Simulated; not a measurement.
# V_B-H3 (0) in a 64-atom cell of BP (F-43m)

Aim: the structure, spin and electronic states of V_B-H3 in BP (F-43m) with charge 0. The model is a cell of 64 host atoms with 1 B taken out and 3 H put in.

Program: an electronic-structure code. Level of theory: plane-wave PAW DFT, r2SCAN; relaxation and single points of a defect supercell. Results are calculated unless marked as measured.

**1. Starting point**

The cell holds 66 atoms: 31 B, 32 P and 3 H. Its edges and angles: a = 9.073 Å, b = 9.073 Å, c = 9.073 Å, α = 90.0°, β = 90.0°, γ = 90.0°. It derives from BP (space group F-43m). Nearest the centre at fractional (0.500, 0.500, 0.500): H64 at 0.53 Å, H65 at 0.53 Å, H66 at 0.53 Å, P8 at 1.96 Å, P53 at 1.96 Å, P31 at 1.96 Å, P46 at 1.96 Å, B27 at 3.21 Å.

The host's dielectric constants go in as inputs: 9.31 for the electrons alone, 9.42 with the ions, computed on the host (DFPT, PBEsol, on the r2SCAN cell), and a cell off the functional's own equilibrium shifts the ionic part.

The cell's shortest repeat is 9.1 Å.

**2. Geometry, r2SCAN**

Each atom starts 0.05 Å or so off its site in a random direction: a symmetric start keeps its symmetry, and would miss off-centre moves and Jahn–Teller distortions. Forces are taken at the zone centre alone.

q0.relax_smeared/input.yaml

```yaml
crystal:
  lattice:
    - [9.07308355, 0.0, 0.0]
    - [0.0, 0.0, -9.07308355]
    - [0.0, 9.07308355, 0.0]
  atoms:
    - { symbol: B, position: [0.0, 0.0, 0.0] }
    - { symbol: B, position: [0.0, 0.25, 0.25] }
    - { symbol: B, position: [0.25, 0.0, 0.25] }
    - { symbol: B, position: [0.25, 0.25, 0.0] }
    - { symbol: P, position: [0.125, 0.125, 0.375] }
    - { symbol: P, position: [0.125, 0.375, 0.125] }
    - { symbol: P, position: [0.375, 0.125, 0.125] }
    - { symbol: P, position: [0.375, 0.375, 0.375] }
    - { symbol: B, position: [0.0, 0.0, 0.5] }
    - { symbol: B, position: [0.0, 0.25, 0.75] }
    - { symbol: B, position: [0.25, 0.0, 0.75] }
    - { symbol: B, position: [0.25, 0.25, 0.5] }
    - { symbol: P, position: [0.125, 0.125, 0.875] }
    - { symbol: P, position: [0.125, 0.375, 0.625] }
    - { symbol: P, position: [0.375, 0.125, 0.625] }
    - { symbol: P, position: [0.375, 0.375, 0.875] }
    - { symbol: B, position: [0.0, 0.5, 0.0] }
    - { symbol: B, position: [0.0, 0.75, 0.25] }
    - { symbol: B, position: [0.25, 0.5, 0.25] }
    - { symbol: B, position: [0.25, 0.75, 0.0] }
    - { symbol: P, position: [0.125, 0.625, 0.375] }
    - { symbol: P, position: [0.125, 0.875, 0.125] }
    - { symbol: P, position: [0.375, 0.625, 0.125] }
    - { symbol: P, position: [0.375, 0.875, 0.375] }
    - { symbol: B, position: [0.0, 0.5, 0.5] }
    - { symbol: B, position: [0.0, 0.75, 0.75] }
    - { symbol: B, position: [0.25, 0.5, 0.75] }
    - { symbol: B, position: [0.25, 0.75, 0.5] }
    - { symbol: P, position: [0.125, 0.625, 0.875] }
    - { symbol: P, position: [0.125, 0.875, 0.625] }
    - { symbol: P, position: [0.375, 0.625, 0.625] }
    - { symbol: P, position: [0.375, 0.875, 0.875] }
    - { symbol: B, position: [0.5, 0.0, 0.0] }
    - { symbol: B, position: [0.5, 0.25, 0.25] }
    - { symbol: B, position: [0.75, 0.0, 0.25] }
    - { symbol: B, position: [0.75, 0.25, 0.0] }
    - { symbol: P, position: [0.625, 0.125, 0.375] }
    - { symbol: P, position: [0.625, 0.375, 0.125] }
    - { symbol: P, position: [0.875, 0.125, 0.125] }
    - { symbol: P, position: [0.875, 0.375, 0.375] }
    - { symbol: B, position: [0.5, 0.0, 0.5] }
    - { symbol: B, position: [0.5, 0.25, 0.75] }
    - { symbol: B, position: [0.75, 0.0, 0.75] }
    - { symbol: B, position: [0.75, 0.25, 0.5] }
    - { symbol: P, position: [0.625, 0.125, 0.875] }
    - { symbol: P, position: [0.625, 0.375, 0.625] }
    - { symbol: P, position: [0.875, 0.125, 0.625] }
    - { symbol: P, position: [0.875, 0.375, 0.875] }
    - { symbol: B, position: [0.5, 0.5, 0.0] }
    - { symbol: B, position: [0.5, 0.75, 0.25] }
    - { symbol: B, position: [0.75, 0.5, 0.25] }
    - { symbol: B, position: [0.75, 0.75, 0.0] }
    - { symbol: P, position: [0.625, 0.625, 0.375] }
    - { symbol: P, position: [0.625, 0.875, 0.125] }
    - { symbol: P, position: [0.875, 0.625, 0.125] }
    - { symbol: P, position: [0.875, 0.875, 0.375] }
    - { symbol: B, position: [0.5, 0.75, 0.75] }
    - { symbol: B, position: [0.75, 0.5, 0.75] }
    - { symbol: B, position: [0.75, 0.75, 0.5] }
    - { symbol: P, position: [0.625, 0.625, 0.875] }
    - { symbol: P, position: [0.625, 0.875, 0.625] }
    - { symbol: P, position: [0.875, 0.625, 0.625] }
    - { symbol: P, position: [0.875, 0.875, 0.875] }
    - { symbol: H, position: [0.466325, 0.466325, 0.466325] }
    - { symbol: H, position: [0.466325, 0.533675, 0.533675] }
    - { symbol: H, position: [0.533675, 0.466325, 0.533675] }
  host:
    repeats: [2, 2, 2]
    atoms:
      - { symbol: B, position: [0.0, 0.0, 0.0] }
      - { symbol: B, position: [0.0, 0.5, 0.5] }
      # ... 6 more atoms of the perfect host
basis:
  ecutwfc: 500
  xc_grid: 2
hamiltonian:
  xc: r2scan
kpoints:
  mp_grid: { grid: [1, 1, 1] }
scf:
  occupations: { method: fermi_dirac, width: 0.01 }
  max_iter: 100
output:
  forces: true
  charged_corrections:
    epsilon: 9.31
    static_epsilon: 9.42
    defect_position: [0.5, 0.5, 0.5]
relax:
  f_tol: 0.01
  max_steps: 80
  random_displacement: { amplitude: 0.05, seed: 7358 }
checkpoint:
  write: "../q0.relax_smeared.run"
  compress: false
  write_wavefunctions: true
  write_every: 100000
```

On the command line:

```sh
dft run input.yaml --threads 4 --pin off --max-ram 9420MiB --backend cpu --events-out ev --progress --plain --runs-dir out
```

Numbers of over 12 decimals in the logs are rounded to 6 here.

The program printed:

```text
[... repeated set-up lines and file paths are left out, and long positions are rounded to six places ...]
Engine: dft, aarch64-unknown-linux-gnu
Pseudopotentials: kind: paw
Pseudopotential: B, paw, valence charge 3, recommended cutoff 500 eV (meta_gga), B.paw
Pseudopotential: P, paw, valence charge 5, recommended cutoff 500 eV (meta_gga), P.paw
Pseudopotential: H, paw, valence charge 1, recommended cutoff 500 eV (meta_gga), H.paw
Functional definition: r2SCAN
  parameter k0 = 0.174
  parameter k1 = 0.065
  parameter a1 = 4.9479
  exchange = r2scan_x(k0 = k0, k1 = k1, a1 = a1)
  correlation = r2scan_c
Crystal: 66 atoms, lattice volume = 746.904 Å³
Basis set: ecut = 500 eV, 18949 PW (Γ), exchange–correlation on 144×144×144 points (8 copies of the dense FFT grid, shifted against one another)
Bands: 194, of which v1, the nominal top of the filled ones, is band 128 counted from 1 (127 counted from 0)
Symmetry: 1 space group operations
k-points: 1
Non-local potential: B, projectors of the file, l = 0: 2, l = 1: 2, l = 2: 1
Non-local potential: P, projectors of the file, l = 0: 2, l = 1: 2, l = 2: 2
Non-local potential: H, projectors of the file, l = 0: 2, l = 1: 1
PAW form: soft (Blöchl's): semilocal exchange-correlation on the pseudo side does not see the compensation charge
PAW frozen core: B, regenerated for the run's functional (the file was generated under x = pbe(κ = 0.804, μ = 0.219515), c = pbe(β = 0.066725))
PAW frozen core: P, regenerated for the run's functional (the file was generated under x = pbe(κ = 0.804, μ = 0.219515), c = pbe(β = 0.066725))
PAW one-centre angular grid: B, 302 points (default); XC on 160 Gauss nodes
PAW one-centre angular grid: P, 302 points (default); XC on 160 Gauss nodes
PAW one-centre angular grid: H, 302 points (default); XC on 160 Gauss nodes
Initial density: superposition of atomic densities (neutral atoms: chi_scale 0, normalization atom), corrected by the library's trained network
Initial wavefunctions: pseudopotential atomic-orbital guess
Functional: x = r2scan, c = r2scan; τ floored in thin density (d = 2e-4 eV/Å³)
SCF iter   1: F=—  HF=-29209.135037 eV  |F-HF|=—  |Δ(HF+E_count)|=         —  Δρ=8.21e-3  dr2=9.97e-1  dr2_τ=4.52e0  ethr=1.77e-3  ⟨swp⟩=7.0  Hψ=978  notcnv=0  defer=25
preconditioner: auto → Resta (q_TF=auto, 2.282 Å⁻¹)  ε∞=4.6  [insulator: Δε(μ)=0.687 eV  Ē_g=11.506 eV  σ=0.010 eV  W_gap=1.00  n_scr=146 (ndim 8)  ℏωp=21.7 eV  f_vac=0.000  D(μ)=0.00/eV (n_scr^D=0)  ε∞_Penn≈4.6]
SCF iter   2: F=—  HF=-29210.144773 eV  |F-HF|=—  |Δ(HF+E_count)|=    1.01e0  Δρ=5.10e-3  dr2=1.99e-1  dr2_τ=3.28e-3  ethr=3.89e-4  ⟨swp⟩=3.0  Hψ=360  notcnv=0  defer=62
SCF iter   3: F=—  HF=-29210.130708 eV  |F-HF|=—  |Δ(HF+E_count)|=   1.41e-2  Δρ=1.08e-3  dr2=7.26e-3  dr2_τ=5.98e-4  ethr=7.78e-5  ⟨swp⟩=3.0  Hψ=265  notcnv=0  defer=62
SCF iter   4: F=—  HF=-29210.131251 eV  |F-HF|=—  |Δ(HF+E_count)|=   5.43e-4  Δρ=2.14e-4  dr2=3.66e-4  dr2_τ=3.31e-5  ethr=2.83e-6  ⟨swp⟩=3.0  Hψ=313  notcnv=0  defer=62
SCF iter   5: F=—  HF=-29210.131885 eV  |F-HF|=—  |Δ(HF+E_count)|=   6.34e-4  Δρ=5.81e-5  dr2=2.53e-5  dr2_τ=1.65e-6  ethr=1.43e-7  ⟨swp⟩=2.0  Hψ=322  notcnv=0  defer=62
SCF iter   6: F=-29210.131896 eV  HF=-29210.131896 eV  |F-HF|=7.60e-8  |Δ(HF+E_count)|=   1.05e-5  Δρ=1.18e-5  dr2=1.16e-6  dr2_τ=6.59e-8  ethr=9.77e-10  ⟨swp⟩=6.0  Hψ=666  notcnv=0
SCF 1 converged in 6 iterations: F = -29210.131896 eV  dr2 = 1.16e-6
  greatest PAW one-centre occupation: 0.780 electrons in one spin orbital (limit 2), on the P atom at site 45 (counted from 0), in its partial waves of l = 0
relax step   1: F+E_penalty+E_count = -29210.13189551 eV  Δ(F+E_penalty+E_count) = +0.000e0 eV  max|allowed force component| = 5.519e0 eV/Å  Δτ_max = 0.0000 Å  (6 SCF iters, dr2 threshold 2.50e-6 eV, accepted)
[... the SCF cycles and remarks between the steps are left out from here to the last step ...]
relax step   2: F+E_penalty+E_count = -29214.03084416 eV  Δ(F+E_penalty+E_count) = -3.899e0 eV  max|allowed force component| = 2.233e0 eV/Å  Δτ_max = 0.1993 Å  (6 SCF iters, dr2 threshold 1.00e-4 eV, accepted)
relax step   3: F+E_penalty+E_count = -29215.07784821 eV  Δ(F+E_penalty+E_count) = -1.047e0 eV  max|allowed force component| = 4.863e-1 eV/Å  Δτ_max = 0.2000 Å  (6 SCF iters, dr2 threshold 1.00e-4 eV, accepted)
relax step   4: F+E_penalty+E_count = -29215.20277046 eV  Δ(F+E_penalty+E_count) = -1.249e-1 eV  max|allowed force component| = 3.326e-1 eV/Å  Δτ_max = 0.2000 Å  (5 SCF iters, dr2 threshold 1.48e-5 eV, accepted)
relax step   5: F+E_penalty+E_count = -29215.25072738 eV  Δ(F+E_penalty+E_count) = -4.796e-2 eV  max|allowed force component| = 1.624e-1 eV/Å  Δτ_max = 0.1111 Å  (5 SCF iters, dr2 threshold 6.91e-6 eV, accepted)
relax step   6: F+E_penalty+E_count = -29215.25891828 eV  Δ(F+E_penalty+E_count) = -8.191e-3 eV  max|allowed force component| = 7.105e-2 eV/Å  Δτ_max = 0.0446 Å  (4 SCF iters, dr2 threshold 6.28e-6 eV, accepted)
relax step   7: F+E_penalty+E_count = -29215.26081924 eV  Δ(F+E_penalty+E_count) = -1.901e-3 eV  max|allowed force component| = 1.340e-2 eV/Å  Δτ_max = 0.0178 Å  (4 SCF iters, dr2 threshold 9.67e-7 eV, accepted)
SCF iter   1: F=—  HF=-29215.260408 eV  |F-HF|=—  |Δ(HF+E_count)|=         —  Δρ=2.08e-4  dr2=1.98e-4  dr2_τ=4.13e-5  ethr=9.38e-7  ⟨swp⟩=5.0  Hψ=459  notcnv=0  defer=57
SCF iter   2: F=—  HF=-29215.260412 eV  |F-HF|=—  |Δ(HF+E_count)|=   4.81e-6  Δρ=1.15e-4  dr2=5.31e-5  dr2_τ=1.05e-6  ethr=7.74e-8  ⟨swp⟩=2.0  Hψ=228  notcnv=0  defer=57
SCF iter   3: F=—  HF=-29215.260944 eV  |F-HF|=—  |Δ(HF+E_count)|=   5.31e-4  Δρ=1.25e-5  dr2=8.98e-7  dr2_τ=6.38e-8  ethr=2.07e-8  ⟨swp⟩=2.0  Hψ=223  notcnv=0  defer=57
SCF iter   4: F=-29215.260944 eV  HF=-29215.260944 eV  |F-HF|=3.61e-8  |Δ(HF+E_count)|=   2.06e-7  Δρ=2.86e-6  dr2=3.85e-8  dr2_τ=1.75e-9  ethr=3.91e-11  ⟨swp⟩=6.0  Hψ=631  notcnv=0
SCF 8 converged in 4 iterations: F = -29215.260944 eV  dr2 = 3.85e-8
relax step   8: F+E_penalty+E_count = -29215.26094396 eV  Δ(F+E_penalty+E_count) = -1.247e-4 eV  max|allowed force component| = 1.715e-3 eV/Å  Δτ_max = 0.0051 Å  (4 SCF iters, accepted)
NSCF: frozen V_eff on 1 k-points
the band table was solved once a step of the walk had ended and its energy, with any forces and stress, was formed, with the checks that follow a solve (1075 applications of the Hamiltonian). They found nothing against the state; [...]
iter 1 solved again at ethr=1.51e-11 eV; its pass at ethr=3.10e-3 eV (dr2=3.85e-8 eV) is discarded
SCF iter   1: F=—  HF=-29215.260944 eV  |F-HF|=—  |Δ(HF+E_count)|=         —  Δρ=2.86e-6  dr2=3.85e-8  dr2_τ=1.75e-9  ethr=1.51e-11  ⟨swp⟩=1.0  Hψ=542  notcnv=0
SCF iter   2: F=-29215.260944 eV  HF=-29215.260944 eV  |F-HF|=1.44e-8  |Δ(HF+E_count)|=   2.67e-8  Δρ=1.77e-6  dr2=1.50e-8  dr2_τ=5.24e-10  ethr=1.51e-11  ⟨swp⟩=3.0  Hψ=431  notcnv=0
SCF 9 converged in 2 iterations: F = -29215.260944 eV  dr2 = 1.50e-8
NSCF: frozen V_eff on 1 k-points
the band table was solved once a step of the walk had ended and its energy, with any forces and stress, was formed, with the checks that follow a solve (739 applications of the Hamiltonian). They found nothing against the state; [...]
SCF converged after 2 iterations
Free energy (F): -29215.260944 eV
Harris-Foulkes:  -29215.260944 eV  (|F-HF|=1.44e-8)
Internal energy: -29215.260944 eV  (E = F + TS)
E sigma→0 (E₀):  -29215.260944 eV
Fermi energy:    10.059130 eV
--- Per-component energies (eV) ---
  E_band       = 606.926886
  E_kinetic    = 3924.699268
  E_local      = -2221.276674  (includes V_loc(G=0)·N_el)
  E_nonlocal   = 1406.318980
  E_hartree    = 574.641096
  E_xc         = -2920.350905
  E_vxc        = -3470.105083  (∫ρ·V_xc dr)
  E_paw        = -20909.813101  (= ΣΔE_a)
  E_vpaw       = -340.369670  (= ΣTr[D̂ρ^β])
  E_aug_tail   = -0.001372  (compensation charges beyond the density's cutoff)
  E_vtau       = 158.379366  (kinetic-family band-sum trace: ∫τ·v_τ [+ j·A + Jᵃ·Aᵃ] dr)
  E_ewald      = -9065.999583
  E_core_change = -3.478653  (= ΣΔE_core)
  E_smearing   = -0.000000  (= −TS)
  E_closure    = 0.000000  (closes the sum)
  Σ components = -29215.260944   (vs F -29215.260944, Δ=0.00e0)
--- Forces (eV/Å), atoms counted from 1 ---
  atom   1  B      0.00020136    -0.00004365    -0.00012246
  atom   2  B      0.00016571    -0.00008473    -0.00013613
  [... 5 atoms left out ...]
  atom   8  P     -0.00021940    -0.00091287     0.00034222
  [... 18 atoms left out ...]
  atom  27  B     -0.00048501    -0.00009516    -0.00107060
  [... 3 atoms left out ...]
  atom  31  P     -0.00091813     0.00081857    -0.00113704
  [... 10 atoms left out ...]
  atom  42  B      0.00106930    -0.00041507     0.00036118
  [... 1 atom left out ...]
  atom  44  B     -0.00046154     0.00071792    -0.00018596
  [... 1 atom left out ...]
  atom  46  P      0.00117888     0.00091476     0.00085578
  [... 6 atoms left out ...]
  atom  53  P     -0.00175696     0.00171387     0.00172638
  [... 10 atoms left out ...]
  atom  64  H      0.00020993     0.00023884     0.00003046
  atom  65  H     -0.00025451    -0.00008613     0.00046842
  atom  66  H     -0.00070074     0.00029843     0.00035907
  max |Σ_I F_I| component: 2.78e-3 eV/Å
--- Band table (eV) ---
  k-point 0: bands = ["-7.1210", "-5.6461", "-5.6458", "-5.5726", [... 186 left out ...] "16.2606", "16.3310", "16.3394", "16.3394"]
--- Relaxed structure (8 steps of the walk, 8 accepted, 0 SCFs on fresh bases) ---
  F+E_penalty+E_count = -29215.26094396 eV   max|allowed force component| = 1.715e-3 eV/Å
  atoms:
    - { symbol: B, position: [-0.001102, -0.000933, 0.000801] }
    - { symbol: B, position: [-0.001307, 0.249342, 0.250256] }
    [... 5 atoms left out ...]
    - { symbol: P, position: [0.361683, 0.361859, 0.359139] }
    [... 18 atoms left out ...]
    - { symbol: B, position: [0.248025, 0.499293, 0.751680] }
    [... 3 atoms left out ...]
    - { symbol: P, position: [0.361733, 0.640741, 0.637990] }
    [... 10 atoms left out ...]
    - { symbol: B, position: [0.499122, 0.248199, 0.751665] }
    [... 1 atom left out ...]
    - { symbol: B, position: [0.754005, 0.244635, 0.501097] }
    [... 1 atom left out ...]
    - { symbol: P, position: [0.640578, 0.361906, 0.637969] }
    [... 6 atoms left out ...]
    - { symbol: P, position: [0.628802, 0.628974, 0.370870] }
    [... 10 atoms left out ...]
    - { symbol: H, position: [0.461560, 0.461748, 0.417914] }
    - { symbol: H, position: [0.461713, 0.582170, 0.538031] }
    - { symbol: H, position: [0.582094, 0.461911, 0.537957] }
```

Wall time 54 s (4 threads of Arm Neoverse V1, shared host); peak memory 1.1 GiB.

Relaxation path:

```
step  energy less that of the first step (eV)  largest force component (eV/Å)
   1                                   0.0000                          5.5189
   2                                  -3.8989                          2.2327
   3                                  -4.9460                          0.4863
   4                                  -5.0709                          0.3326
   5                                  -5.1188                          0.1624
   6                                  -5.1270                          0.0711
   7                                  -5.1289                          0.0134
   8                                  -5.1290                          0.0017
```

The atoms that moved most (Å, from the sites as typed, ahead of the random displacement, the mean shift of all atoms taken out):

```
atom      dx      dy      dz  length
 H66   0.442   0.039   0.039   0.445
 H65  -0.039   0.040  -0.441   0.445
 H64  -0.041  -0.439   0.041   0.443
  P8  -0.118  -0.144   0.118   0.221
 P31  -0.118   0.118  -0.144   0.220
 P46   0.144   0.118   0.118   0.220
 P53   0.037  -0.037  -0.037   0.064
 B57  -0.010   0.048  -0.039   0.062
```

The largest force component ends at 0.0017 eV/Å, within the tolerance of 0.01 eV/Å. The energy fell by 5.13 eV, counted from the randomly displaced start.

Neighbours of the ideal centre at the end:

```
atom  distance (Å)
 H66         0.890
 H65         0.892
 H64         0.893
 P53         2.027
 P46         2.183
 P31         2.184
  P8         2.186
 B59         3.214
 B51         3.215
 B50         3.216
 B42         3.230
 B27         3.231
 B12         3.233
 B58         3.267
 B44         3.268
 B57         3.268
```

Neighbours of the added atoms: H64: P8 1.39, H65 1.54, H66 1.54 Å; H65: P31 1.39, H64 1.54, H66 1.54 Å; H66: P46 1.39, H64 1.54, H65 1.54 Å.

[end of part 1 of 2]

[Logs are printed without paths, hosts, clocks, repeated set-up lines and the standing remarks that a program may print on its own settings, such as how far it seeks lower states.]

[Hosts, paths, dates, database ids (printed as entryN), source tags and the programs' standing remarks are cut or masked in the printed files.]

[A defect's name tells the site on which it was built; relaxed atoms can leave that site.]

[For some hosts the program warned that the k-mesh of the response run may be too coarse for force constants and the static dielectric constant; such warnings are not shown here.]
